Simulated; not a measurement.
## InP: B_T against temperature, fitted and tested on a withheld row

The database entry behind the starting cell differs from later determinations by our own check (0.1 to 0.3 % short, probably kX units), so it need not match the best structure at ambient conditions.

System: InP, 1 In and 1 P in the cell, space group F-43m. Cell as run: a = 4.120, b = 4.120, c = 4.120 Å, angles 60.0, 60.0, 60.0°, 2 atoms. From the study “How InP (F-43m) expands on warming”.

Method: DFT LDA, scalar-relativistic, plane waves, PAW. Settings shared by all rows: cutoff 487.2 eV, 12×12×12 k-mesh, fixed occupations, search for lower states off, menu sort level, 2×2×2 q-mesh, PAW set soft 2. The program's warnings: phonon interpolation lacks quadrupole term and thermal expansion settings.

Quasi-harmonic; a, b, c are the run's own cell vectors.

Results; the value marked ? is withheld:

```csv
temperature (K),B_T (GPa)
0,70.18
50,70.07
100,69.75
150,69.31
200,68.82
250,68.31
298.15,67.81
300,67.79
350,?
400,66.73
450,66.20
500,65.68
550,65.15
600,64.62
650,64.10
700,63.58
750,63.06
800,62.54
```

Q: Choose a law, fit it, and give the withheld B_T (temperature = 350 K).

**Law.** Once most modes are excited, both the growth of the volume and the vibrations' own part of the curvature go almost in proportion to T, so B_T is close to a straight line. Only rows from 300 K up are used. In symbols, B_T = c0 + c1 τ, τ = T/100 K, with B_T in GPa.

**Fit.** Least squares on 10 rows: the means are 5.7 for τ and 64.945 for the value; the sums about the means are Sxx = 23.1 and Sxy = -24.25. So c1 = Sxy/Sxx = -1.0498 and c0 = 64.945 − c1 × 5.7 = 70.9288.

```csv
temperature (K),τ,computed,fit,computed − fit
300,3,67.79,67.779,0.011
400,4,66.73,66.730,0.000
450,4.5,66.20,66.205,-0.005
500,5,65.68,65.680,0.000
550,5.5,65.15,65.155,-0.005
600,6,64.62,64.630,-0.010
650,6.5,64.10,64.105,-0.005
700,7,63.58,63.580,0.000
750,7.5,63.06,63.055,0.005
800,8,62.54,62.530,0.010
```

The modulus falls by 1.05 GPa for each 100 K, 1.5 % of its value at 300 K.

**Prediction.** At temperature = 350 K, τ = 3.5, so the law predicts 67.254 GPa. The computed value is 67.26 GPa, within one unit of its last digit of the prediction. The row lies between fitted rows, so this is an interpolation. The miss is of the size of the rounding of the printed values.

Measured cost of this study's runs, whether or not they are used above (InP, 2 atoms), all on 8 threads of Arm Neoverse V2, shared host:

| run | level | k-mesh | cutoff | q-mesh | wall time |
| --- | --- | --- | --- | --- | --- |
| SCF | LDA | 6×6×6 | 420 eV | – | 0.33 s |
| cell relaxation | LDA | 10×10×10 | 420 eV | – | 2 s |
| cell relaxation | LDA | 12×12×12 | 420 eV | – | 1.5 s |
| DFPT phonons and thermal expansion | LDA | 12×12×12 | 487.2 eV | 2×2×2 | 3 min |
| DFPT phonons and thermal expansion | LDA | 12×12×12 | 487.2 eV | 4×4×4 | 12 min |
| cell relaxation | PBE | 12×12×12 | 420 eV | – | 3.7 s |
| DFPT phonons and thermal expansion | PBE | 12×12×12 | 487.2 eV | 4×4×4 | 14 min |

[Logs are printed without paths, hosts, clocks, repeated set-up lines and the standing remarks that a program may print on its own settings, such as how far it seeks lower states.]

[Hosts, paths, dates, database ids (printed as entryN), source tags and the programs' standing remarks are cut or masked in the printed files.]

[A step with changed settings may run another functional than the one named; its input shows which.]

[Pressures of single members of a volume series are the stress at the run's cutoff; with an incomplete basis they can lie off −dE/dV of the same runs, and they are not shown converged.]
